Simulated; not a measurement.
**SrAsPt (P6_3/mmc): phonons up a ladder of methods**

Wanted: the same phonon run on SrAsPt (P6_3/mmc) at several levels of theory.

Calculated with an electronic-structure code; DFT PBEsol, scalar-relativistic, plane waves, PAW; PAW set soft_1, in the first sound run; inputs show where later runs differ.

This is a report of a sequence of runs, with most program output left out.

In doubt: masses and optical values from hybrid runs of this build are listed as unsure (step 10), which would bear on masses and optical spectra.

## Step 1: The structure

It takes space group P6_3/mmc (No. 194, hexagonal). Conventional cell: a = 4.258 Å, b = 4.258 Å, c = 9.063 Å, α = 90.00°, β = 90.00°, γ = 120.00°. Nearest to Sr lie 6 Pt at 3.34 Å and 6 As at 3.34 Å. As has 3 Pt at 2.46 Å and 6 Sr at 3.34 Å nearest. Nearest to Pt lie 3 As at 2.46 Å and 6 Sr at 3.34 Å. Farther neighbours are not listed.

## Step 2: Bringing the structure to rest

The cell and atoms are relaxed, since residual forces and stress would shift the frequencies.

input.yaml

```yaml
crystal:
  lattice:
    - [4.2575144089, 0.0, 0.0]
    - [-2.1287572044, 3.687115635, 0.0]
    - [0.0, 0.0, 9.06349631]
  atoms:
    - { symbol: Sr, position: [0.0, 0.0, 0.5] }
    - { symbol: Sr, position: [0.0, 0.0, 0.0] }
    - { symbol: As, position: [0.33333333, 0.66666667, 0.75] }
    - { symbol: As, position: [0.66666667, 0.33333333, 0.25] }
    - { symbol: Pt, position: [0.33333333, 0.66666667, 0.25] }
    - { symbol: Pt, position: [0.66666667, 0.33333333, 0.75] }
kpoints:
  mp_grid: { grid: [9, 9, 4] }
hamiltonian:
  xc: pbesol
  pseudopotentials: { kind: paw, paw: { folder: soft_1 }, xc_functional: pbe }
scf:
  occupations: { method: gaussian, width: 0.1 }
output:
  forces: true
  stress: true
  eigenvalues: true
relax:
  adjacent_minimum: "off"
  f_tol: 0.005
  max_steps: 80
  cell: { stress_tol: 0.05 }
```

Started as:

```
$ dft run input.yaml --threads 16 --pin off --max-ram 61440MiB --backend cuda --events-out ev --progress --plain --runs-dir out
```

Run time: 3 s. Hardware: 1 × NVIDIA GB200 with 16 threads of Arm Neoverse V2, shared host; peak memory 1.1 GiB.

Step by step:

```tsv
step	energy less that of the first step (eV)	largest force component (eV/Å)	pressure (GPa)	volume (Å³)
1	0.0000	0.0000	-1.80	142.28
2	-0.0197	0.0000	0.73	137.37
3	-0.0221	0.0000	-0.02	138.65
4	-0.0215	0.0000	-0.02	138.65
```

The log counts 1 steps on a newly chosen plane-wave basis, not all of them marked here; energy and pressure can jump at such steps.

The run keeps the 24 symmetry operations that it works with, so distortions that break them were not tested.

```tsv
conventional cell, symmetrised	before	after	change
a (Å)	4.258	4.239	-0.4 %
b (Å)	4.258	4.239	-0.4 %
c (Å)	9.063	8.909	-1.7 %
volume (Å³/atom)	23.71	23.11	-2.5 %
```

Final coordinates:

```xyz
6
Lattice="4.2393 0.0000 0.0000 -2.1197 3.6713 0.0000 0.0000 0.0000 8.9086" Properties=species:S:1:pos:R:3 pbc="T T T"
Sr    0.0000    0.0000    4.4543
Sr    0.0000    0.0000    0.0000
As    0.0000    2.4476    6.6814
As    2.1197    1.2238    2.2271
Pt    0.0000    2.4476    2.2271
Pt    2.1197    1.2238    6.6814
```

Numbers from this step:

```
pressure          : -0.02241 GPa
volume per atom   : 23.11 Å³
gap on the k-mesh : 0 eV
```

In this step the volume went from 23.71 to 23.11 Å³/atom.

## Step 3: Relaxing to small forces for the phonons

Phonons need a cell at rest on their own settings, so the relaxation is repeated with tight tolerances on forces and stress, using the mesh and the filling of the phonon run that follows.

input.yaml, the sections that differ from step 2:

```yaml
crystal:
  lattice:
    - [4.2393047239, 0.0, 0.0]
    - [-2.1196523619, 3.6713455853, 0.0]
    - [0.0, 0.0, 8.9085864257]
  atoms:
    - { symbol: Sr, position: [0.0, 0.0, 0.5] }
    - { symbol: Sr, position: [0.0, 0.0, 0.0] }
    - { symbol: As, position: [0.3333333333, 0.6666666667, 0.75] }
    - { symbol: As, position: [0.6666666667, 0.3333333333, 0.25] }
    - { symbol: Pt, position: [0.3333333333, 0.6666666667, 0.25] }
    - { symbol: Pt, position: [0.6666666667, 0.3333333333, 0.75] }
scf:
  occupations: { method: methfessel_paxton, width: 0.2 }
relax:
  adjacent_minimum: "off"
  f_tol: 0.001
  max_steps: 60
  cell: { stress_tol: 0.01 }
# kpoints, hamiltonian, output: as in step 2
```

Wall time 3.2 s (1 × NVIDIA GB200 with 16 threads); peak memory 1.1 GiB; 11 s of CPU time.

Little changed from the start: no atom moved by 0.005 Å and no cell edge by 0.1 %.

Numbers from this step:

- pressure: 0.008595 GPa
- volume per atom: 23.10 Å³

The forces vanish by symmetry and the pressure is 0.009 GPa, within the tolerances set. The cell now holds 23.10 Å³/atom.

## Step 4: Phonons at this level, cutoff 420 eV, k-mesh 9×9×4

Phonons at the base level, against which the other rungs are read.

input.yaml, the sections that differ from step 3:

```yaml
crystal:
  lattice:
    - [4.2386391746, 0.0, 0.0]
    - [-2.1193195873, 3.6707692027, 0.0]
    - [0.0, 0.0, 8.9084397957]
  atoms:
    - { symbol: Sr, position: [0.0, 0.0, 0.5] }
    - { symbol: Sr, position: [0.0, 0.0, 0.0] }
    - { symbol: As, position: [0.3333333333, 0.6666666667, 0.75] }
    - { symbol: As, position: [0.6666666667, 0.3333333333, 0.25] }
    - { symbol: Pt, position: [0.3333333333, 0.6666666667, 0.25] }
    - { symbol: Pt, position: [0.6666666667, 0.3333333333, 0.75] }
output:
  eigenvalues: true
phonons:
  method: dfpt
# kpoints, hamiltonian, scf: as in step 3
# relax: removed
```

Run time: 5.4 s. Hardware: 1 × NVIDIA GB200 with 16 threads; peak memory 2.5 GiB.

Numbers from this step:

| Quantity | Value |
| --- | --- |
| sum-rule residual before enforcement | 4.58e-5 eV/Å² |
| point group | 6/mmm |
| highest optical mode at the zone centre (no LO-TO term) | 216.1 cm⁻¹ |
| lowest optical zone-centre mode | 52.01 cm⁻¹ |

Patterns of degenerate modes are one choice out of their space. Modes at Γ, with each element's share of the kinetic energy:

```tsv
mode	frequency (cm⁻¹)	symmetry	Sr %	As %	Pt %
1	0.0	acoustic	25	21	55
2	0.0	acoustic	25	21	55
3	0.0	acoustic	25	21	55
4	52.0	E2g	0	24	76
5	52.0	E2g	0	24	76
6	70.6	B1g	0	5	95
7	76.2	A2u	10	49	41
8	87.0	E2u	100	0	0
9	87.0	E2u	100	0	0
10	99.9	E1u	75	3	22
11	99.9	E1u	75	3	22
12	100.7	B1g	0	95	5
13	118.3	B2u	100	0	0
14	138.6	A2u	65	31	4
15	216.1	E2g	0	76	24
16	216.1	E2g	0	76	24
17	216.1	E1u	1	76	23
18	216.1	E1u	1	76	23
```

Displacements in mode 4 (52.0 cm⁻¹), the largest set to 1:
```
Sr1  0.00  0.00  0.00
Sr2  0.00  0.00  0.00
As3  0.15  0.91  0.00
As4 -0.15 -0.91  0.00
Pt5 -0.16 -1.00  0.00
Pt6  0.16  1.00  0.00
```

Displacements in mode 8 (87.0 cm⁻¹), the largest set to 1:
```
Sr1  0.00  1.00  0.00
Sr2  0.00 -1.00  0.00
As3  0.00  0.00  0.00
As4  0.00  0.00  0.00
Pt5  0.00  0.00  0.00
Pt6  0.00  0.00  0.00
```

Acoustic zeros apart, the lowest mode solved is real, 52.0 cm⁻¹.

## Step 5: Relaxation at the next level, cutoff 420 eV, k-mesh 9×9×4

LDA is the simplest rung. It overbinds, so a smaller cell is to be expected. The cell is relaxed at this level first, starting from the base cell; the level goes from PBEsol, PAW; PAW set soft_1 to LDA, PAW; PAW set soft_1.

This step: DFT LDA, scalar-relativistic, plane waves, PAW; PAW set soft_1.

input.yaml, as its differences from that of step 4:

```diff
@@ -15,3 +15,3 @@
 hamiltonian:
-  xc: pbesol
+  xc: lda
   pseudopotentials: { kind: paw, paw: { folder: soft_1 }, xc_functional: pbe }
@@ -20,4 +20,9 @@
 output:
+  forces: true
+  stress: true
   eigenvalues: true
-phonons:
-  method: dfpt
+relax:
+  adjacent_minimum: "off"
+  f_tol: 0.001
+  max_steps: 60
+  cell: { stress_tol: 0.01 }
```

Run time: 3.3 s. Hardware: 1 × NVIDIA GB200 with 16 threads; peak memory 1.1 GiB; 16 s of CPU time.

Step by step:

```tsv
step	energy less that of the first step (eV)	largest force component (eV/Å)	pressure (GPa)	volume (Å³)
1	0.0000	0.0000	-2.48	138.61
2	-0.0263	0.0000	1.14	132.83
3	-0.0316	0.0000	-0.06	134.60
4	-0.0316	0.0000	0.00	134.52
5	-0.0309	0.0000	0.00	134.52
```

The log counts 1 steps on a newly chosen plane-wave basis, not all of them marked here; energy and pressure can jump at such steps.

Forces are held to the 24 operations that the run works with; a distortion that breaks them can't arise in this run.

```tsv
conventional cell, symmetrised	before	after	change
a (Å)	4.239	4.207	-0.8 %
b (Å)	4.239	4.207	-0.8 %
c (Å)	8.908	8.777	-1.5 %
volume (Å³/atom)	23.10	22.42	-3.0 %
```

Final coordinates:

```xyz
6
Lattice="4.2068 0.0000 0.0000 -2.1034 3.6432 0.0000 0.0000 0.0000 8.7771" Properties=species:S:1:pos:R:3 pbc="T T T"
Sr    0.0000    0.0000    4.3885
Sr    0.0000    0.0000    0.0000
As    0.0000    2.4288    6.5828
As    2.1034    1.2144    2.1943
Pt    0.0000    2.4288    2.1943
Pt    2.1034    1.2144    6.5828
```

Numbers from this step:

* pressure: -0.001828 GPa
* volume per atom: 22.42 Å³

The volume is 22.42 Å³/atom, -3.0 % against the base level.

## Step 6: Phonons at this level, cutoff 420 eV, k-mesh 9×9×4 (run 2)

Phonons at this level's own cell.

input.yaml, the sections that differ from step 5:

```yaml
crystal:
  lattice:
    - [4.206752436, 0.0, 0.0]
    - [-2.103376218, 3.643154477, 0.0]
    - [0.0, 0.0, 8.7770649636]
  atoms:
    - { symbol: Sr, position: [0.0, 0.0, 0.5] }
    - { symbol: Sr, position: [0.0, 0.0, 0.0] }
    - { symbol: As, position: [0.3333333333, 0.6666666667, 0.75] }
    - { symbol: As, position: [0.6666666667, 0.3333333333, 0.25] }
    - { symbol: Pt, position: [0.3333333333, 0.6666666667, 0.25] }
    - { symbol: Pt, position: [0.6666666667, 0.3333333333, 0.75] }
output:
  eigenvalues: true
phonons:
  method: dfpt
# kpoints, hamiltonian, scf: as in step 5
# relax: removed
```

The job ended after 4.4 s (1 × NVIDIA GB200 with 16 threads; peak memory 2.5 GiB).

The highest optical mode at the zone centre (no LO-TO term) is 222.7 cm⁻¹, +6.6 cm⁻¹ against the base run, at a volume -3.0 % from the base. Acoustic zeros apart, the lowest mode solved is real, 53.9 cm⁻¹.

## Step 7: Relaxation at the next level, cutoff 500 eV, k-mesh 9×9×4

The meta-GGA r2SCAN uses the kinetic energy density and often gives cells nearer experiment than a GGA. The cell is relaxed at this level first, starting from the base cell; the level goes from PBEsol, PAW; PAW set soft_1 to r2SCAN, PAW; PAW set soft_1, with a cutoff of 500 eV.

This step: DFT r2SCAN, scalar-relativistic, plane waves, PAW; PAW set soft_1.

input.yaml, as its differences from that of step 6:

```diff
@@ -2,5 +2,5 @@
   lattice:
-    - [4.206752436, 0.0, 0.0]
-    - [-2.103376218, 3.643154477, 0.0]
-    - [0.0, 0.0, 8.7770649636]
+    - [4.2386391746, 0.0, 0.0]
+    - [-2.1193195873, 3.6707692027, 0.0]
+    - [0.0, 0.0, 8.9084397957]
   atoms:
@@ -15,4 +15,4 @@
 hamiltonian:
-  xc: lda
-  pseudopotentials: { kind: paw, paw: { folder: soft_1 }, xc_functional: pbe }
+  xc: r2scan
+  pseudopotentials: { kind: paw, paw: { folder: soft_1 } }
 scf:
@@ -20,4 +20,9 @@
 output:
+  forces: true
+  stress: true
   eigenvalues: true
-phonons:
-  method: dfpt
+relax:
+  adjacent_minimum: "off"
+  f_tol: 0.001
+  max_steps: 60
+  cell: { stress_tol: 0.01 }
```

Run time: 3.7 s. Hardware: 1 × NVIDIA GB200 with 16 threads; peak memory 1.1 GiB; 18 s of CPU time.

Step by step:

```tsv
step	energy less that of the first step (eV)	largest force component (eV/Å)	pressure (GPa)	volume (Å³)
1	0.0000	0.0000	1.99	138.61
2	-0.0149	0.0000	-0.84	143.60
3	-0.0194	0.0000	-0.03	142.06
4	-0.0194	0.0000	0.00	142.00
5	-0.0200	0.0000	0.00	142.00
```

The log counts 1 steps on a newly chosen plane-wave basis, not all of them marked here; energy and pressure can jump at such steps.

The run keeps the 24 symmetry operations that it works with, so distortions that break them were not tested.

```tsv
conventional cell, symmetrised	before	after	change
a (Å)	4.239	4.261	+0.5 %
b (Å)	4.239	4.261	+0.5 %
c (Å)	8.908	9.029	+1.4 %
volume (Å³/atom)	23.10	23.67	+2.4 %
```

The relaxed structure:

```cif
data_structure
_symmetry_space_group_name_H-M 'P 1'
_symmetry_Int_Tables_number 1
_cell_length_a 4.2614
_cell_length_b 4.2614
_cell_length_c 9.0293
_cell_angle_alpha 90.000
_cell_angle_beta 90.000
_cell_angle_gamma 120.000
_cell_volume 142.00
loop_
_atom_site_label
_atom_site_type_symbol
_atom_site_fract_x
_atom_site_fract_y
_atom_site_fract_z
_atom_site_occupancy
Sr1 Sr 0.00000 0.00000 0.50000 1
Sr2 Sr 0.00000 0.00000 0.00000 1
As3 As 0.33333 0.66667 0.75000 1
As4 As 0.66667 0.33333 0.25000 1
Pt5 Pt 0.33333 0.66667 0.25000 1
Pt6 Pt 0.66667 0.33333 0.75000 1
```

The volume is 23.67 Å³/atom, +2.4 % against the base level.

## Step 8: Phonons at this level, cutoff 500 eV, k-mesh 9×9×4

input.yaml, the sections that differ from step 7:

```yaml
crystal:
  lattice:
    - [4.2613651031, 0.0, 0.0]
    - [-2.1306825515, 3.690450434, 0.0]
    - [0.0, 0.0, 9.0292939917]
  atoms:
    - { symbol: Sr, position: [0.0, 0.0, 0.5] }
    - { symbol: Sr, position: [0.0, 0.0, 0.0] }
    - { symbol: As, position: [0.3333333333, 0.6666666667, 0.75] }
    - { symbol: As, position: [0.6666666667, 0.3333333333, 0.25] }
    - { symbol: Pt, position: [0.3333333333, 0.6666666667, 0.25] }
    - { symbol: Pt, position: [0.6666666667, 0.3333333333, 0.75] }
output:
  eigenvalues: true
phonons:
  method: dfpt
# kpoints, hamiltonian, scf: as in step 7
# relax: removed
```

Elapsed: 16 s, on 1 × NVIDIA GB200 with 16 threads; peak memory 4.7 GiB.

Patterns of degenerate modes are one choice out of their space. The modes at Γ (shares of kinetic energy by element, %):

```tsv
mode	frequency (cm⁻¹)	symmetry	Sr %	As %	Pt %
1	0.0	acoustic	24	21	55
2	0.0	acoustic	25	21	55
3	0.0	acoustic	25	21	55
4	51.7	E2g	0	24	76
5	51.7	E2g	0	24	76
6	68.9	B1g	0	7	93
7	79.4	A2u	11	48	42
8	87.3	E2u	100	0	0
9	87.3	E2u	100	0	0
10	100.0	E1u	74	3	23
11	100.0	E1u	74	3	23
12	104.0	B1g	0	93	7
13	117.1	B2u	100	0	0
14	139.6	A2u	65	31	4
15	207.9	E1u	1	76	23
16	207.9	E1u	1	76	23
17	208.4	E2g	0	76	24
18	208.4	E2g	0	76	24
```

The highest optical mode at the zone centre (no LO-TO term) is 208.4 cm⁻¹, -7.7 cm⁻¹ against the base run, at a volume +2.4 % from the base. Acoustic zeros apart, the lowest mode solved is real, 51.7 cm⁻¹.

## Step 9: Relaxation at the next level, cutoff 420 eV, k-mesh 6×6×4

A screened hybrid mixes in a quarter of short-range exact exchange, which tends to open gaps and stiffen bonds; exact exchange is dear, so it runs on a coarser k mesh. The cell is relaxed at this level first, starting from the base cell; the level goes from PBEsol, PAW; PAW set soft_1 to HSE06, PAW; PAW set soft_1, with a 6×6×4 k mesh.

This step: DFT HSE06, scalar-relativistic, plane waves, PAW; PAW set soft_1.

input.yaml, as its differences from that of step 8:

```diff
@@ -2,5 +2,5 @@
   lattice:
-    - [4.2613651031, 0.0, 0.0]
-    - [-2.1306825515, 3.690450434, 0.0]
-    - [0.0, 0.0, 9.0292939917]
+    - [4.2386391746, 0.0, 0.0]
+    - [-2.1193195873, 3.6707692027, 0.0]
+    - [0.0, 0.0, 8.9084397957]
   atoms:
@@ -13,5 +13,5 @@
 kpoints:
-  mp_grid: { grid: [9, 9, 4] }
+  mp_grid: { grid: [6, 6, 4] }
 hamiltonian:
-  xc: r2scan
+  xc: hse06
   pseudopotentials: { kind: paw, paw: { folder: soft_1 } }
@@ -20,4 +20,9 @@
 output:
+  forces: true
+  stress: true
   eigenvalues: true
-phonons:
-  method: dfpt
+relax:
+  adjacent_minimum: "off"
+  f_tol: 0.001
+  max_steps: 60
+  cell: { stress_tol: 0.01 }
```

The job ended after 47 s (1 × NVIDIA GB200 with 16 threads; peak memory 5.3 GiB).

The steps of the relaxation:

```tsv
step	energy less that of the first step (eV)	largest force component (eV/Å)	pressure (GPa)	volume (Å³)
1	0.0000	0.0000	1.65	138.61
2	-0.0163	0.0000	-0.72	143.41
3	-0.0197	0.0000	-0.05	142.07
4	-0.0198	0.0000	0.00	142.00
5	-0.0205	0.0000	0.00	142.00
```

The log counts 1 steps on a newly chosen plane-wave basis, not all of them marked here; energy and pressure can jump at such steps.

The run keeps the 24 symmetry operations that it works with, so distortions that break them were not tested.

```tsv
conventional cell, symmetrised	before	after	change
a (Å)	4.239	4.248	+0.2 %
b (Å)	4.239	4.248	+0.2 %
c (Å)	8.908	9.088	+2.0 %
volume (Å³/atom)	23.10	23.67	+2.5 %
```

The volume is 23.67 Å³/atom, +2.5 % against the base level.

## Step 10: Phonons at this level, cutoff 420 eV, k-mesh 6×6×4

Phonons at this level's own cell. They come from finite displacements.

input.yaml, the sections that differ from step 9:

```yaml
crystal:
  lattice:
    - [4.2477253391, 0.0, 0.0]
    - [-2.1238626695, 3.6786380519, 0.0]
    - [0.0, 0.0, 9.087764373]
  atoms:
    - { symbol: Sr, position: [0.0, 0.0, 0.5] }
    - { symbol: Sr, position: [0.0, 0.0, 0.0] }
    - { symbol: As, position: [0.3333333333, 0.6666666667, 0.75] }
    - { symbol: As, position: [0.6666666667, 0.3333333333, 0.25] }
    - { symbol: Pt, position: [0.3333333333, 0.6666666667, 0.25] }
    - { symbol: Pt, position: [0.6666666667, 0.3333333333, 0.75] }
output:
  eigenvalues: true
phonons:
  method: fd
  supercell: [1, 1, 1]
# kpoints, hamiltonian, scf: as in step 9
# relax: removed
```

It took 99 s on 1 × NVIDIA GB200 with 16 threads; peak memory 4.5 GiB; 5.2 min of CPU time.

The highest optical mode at the zone centre (no LO-TO term) is 210.1 cm⁻¹, -6.0 cm⁻¹ against the base run, at a volume +2.5 % from the base. Acoustic zeros apart, the lowest mode solved is real, 49.1 cm⁻¹.

## Step 11: The series together

Times are for 1 × NVIDIA GB200 with 16 threads of Arm Neoverse V2, shared host. The series side by side:

```tsv
no.	level	highest optical mode at the zone centre (no LO-TO term) (cm⁻¹)	volume per atom (Å³)	lowest optical zone-centre mode (cm⁻¹)	time	memory (GiB)
1	PBEsol, PAW; PAW set soft_1	216.1	23.10	52.01	5.4 s	2.5
2	LDA, PAW; PAW set soft_1	222.7	22.42	53.91	4.4 s	2.5
3	r2SCAN, PAW; PAW set soft_1	208.4	23.67	51.72	16 s	4.7
4	HSE06, PAW; PAW set soft_1	210.1	23.67	49.06	99 s	4.5
```

## Step 12: The ladder

All rungs together, with their cost.

Cost is the CPU time of the rung's last relaxation and its phonon run, which differ in method or in what they compute, so the costs are not like for like, without the time of the graphics card. Ladder, by row:

```tsv
level	volume (Å³/atom)	gap on mesh (eV)	highest optical mode at Γ (cm⁻¹)	lowest solved mode, acoustic zeros apart (cm⁻¹)	highest frequency (cm⁻¹)	zero-point energy (eV/cell)	mean ε∞	core-minutes
PBEsol, PAW; PAW set soft_1	23.1	0	216.1	52	–	–	–	0.4
LDA, PAW; PAW set soft_1	22.42	0	222.7	53.9	–	–	–	0.5
r2SCAN, PAW; PAW set soft_1	23.67	0	208.4	51.7	–	–	–	2.7
HSE06, PAW; PAW set soft_1	23.67	0	210.1	49.1	–	–	–	10.6
```

## Step 13: Results

```yaml
highest_optical_mode_at_the_zone_centre_no_lo_to_term_pbesol_paw_paw_set_soft_1: 216 cm⁻¹
highest_optical_mode_at_the_zone_centre_no_lo_to_term_lda_paw_paw_set_soft_1: 223 cm⁻¹
highest_optical_mode_at_the_zone_centre_no_lo_to_term_r2scan_paw_paw_set_soft_1: 208 cm⁻¹
highest_optical_mode_at_the_zone_centre_no_lo_to_term_hse06_paw_paw_set_soft_1: 210 cm⁻¹
```

What this shows: Across the rungs the highest optical mode at the zone centre (no LO-TO term) spans 208 cm⁻¹ (r2SCAN, PAW; PAW set soft_1) to 223 cm⁻¹ (LDA, PAW; PAW set soft_1), a spread of 6.6 % of the base value, while the cell spans 22.42 (LDA, PAW; PAW set soft_1) to 23.67 Å³/atom (HSE06, PAW; PAW set soft_1). The lowest optical mode at Γ spans 49 cm⁻¹ (HSE06, PAW; PAW set soft_1) to 54 cm⁻¹ (LDA, PAW; PAW set soft_1). Each level has its own relaxed cell, and hybrids run on coarser k meshes. With no gap, or one that is small against the smearing, the frequencies hang on the k mesh and the smearing, most of all near Kohn anomalies. Spin-orbit coupling is left out, which can matter for the heavy elements here. The PAW files were made for PBE and serve the other functionals too. These are harmonic frequencies at zero temperature: anharmonic shifts, linewidths and thermal expansion are left out.

[Logs are printed without paths, hosts, clocks, repeated set-up lines and the standing remarks that a program may print on its own settings, such as how far it seeks lower states.]

[Hosts, paths, dates, database ids (printed as entryN), source tags and the programs' standing remarks are cut or masked in the printed files.]
